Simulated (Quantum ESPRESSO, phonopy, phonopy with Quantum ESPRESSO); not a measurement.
Entries from a set of simulations; values are calculated unless marked as measured.

```xyz
2
Lattice="0.000 3.332 3.332 3.332 0.000 3.332 3.332 3.332 0.000" Properties=species:S:1:pos:R:3 pbc="T T T" subject="RbBr (Fm-3m): phonons against volume" method="DFT LDA, scalar-relativistic, plane waves, GBRV ultrasoft pseudopotentials" program="Quantum ESPRESSO 7.5, phonopy with Quantum ESPRESSO 4.10.0 / 7.5 and phonopy 4.10.0" settings_of_one_run="cutoff 30 Ry, 4×4×4 k-mesh, fixed occupations, 2×2×2 supercell, supercell k mesh 2×2×2, displacement 0.02 Å" notes="The database entry behind the starting cell differs from later determinations by our own check (about 0.5 % short). The supercell is 7.9 Å across at its narrowest and was not tested against a larger one: only its own wavevectors are exact, and acoustic branches between them, with the entropy at low temperature, can be off." volume_expansion_coefficient_at_300_k="115.7 1e-6/K" isothermal_bulk_modulus_at_300_k="14.85 GPa" c_p_at_300_k="26.07 J/mol-atom/K" grueneisen_parameter_at_300_k="1.603" mean_mode_grueneisen_parameter_at_300_k="1.45"
Rb    0.000    0.000    0.000
Br    3.332    3.332    3.332
```

Measured cost of this study's runs, whether or not they are used above (LDA, RbBr, cutoff 30 Ry), on shared hosts:

| program | run | atoms | k-mesh | supercell | hardware | runs | wall time |
| --- | --- | --- | --- | --- | --- | --- | --- |
| Quantum ESPRESSO's pw.x | SCF | 2 | 4×4×4 | – | 4 MPI ranks of Intel Xeon 6975P-C (Granite Rapids) | 1 | 2.2 s |
| Quantum ESPRESSO's pw.x | cell relaxation | 2 | 6×6×6 | – | 4 MPI ranks of Intel Xeon 6975P-C (Granite Rapids) | 1 | 9.5 s |
| Quantum ESPRESSO's pw.x | SCF | 2 | 8×8×8 | – | 4 MPI ranks of Intel Xeon 6975P-C (Granite Rapids) | 6 | 3.1 to 3.4 s each |
| Quantum ESPRESSO's ph.x | phonons by linear response | 2 | 8×8×8 | – | 4 MPI ranks of Intel Xeon 6975P-C (Granite Rapids) | 6 | 30 to 32 s each |
| Quantum ESPRESSO's pw.x | SCF | 16 in the unit cell | 2×2×2 | 2×2×2 | 2 MPI ranks of Intel Xeon 6975P-C (Granite Rapids) | 7 | 61 to 68 s each |

Each time is that of one step. Some steps read the files of earlier runs, which need not all be listed here.

[Logs are printed without paths, hosts, clocks, repeated set-up lines and the standing remarks that a program may print on its own settings, such as how far it seeks lower states.]

[Hosts, paths, dates, database ids (printed as entryN), source tags and the programs' standing remarks are cut or masked in the printed files.]

[A step with changed settings may run another functional than the one named; its input shows which.]
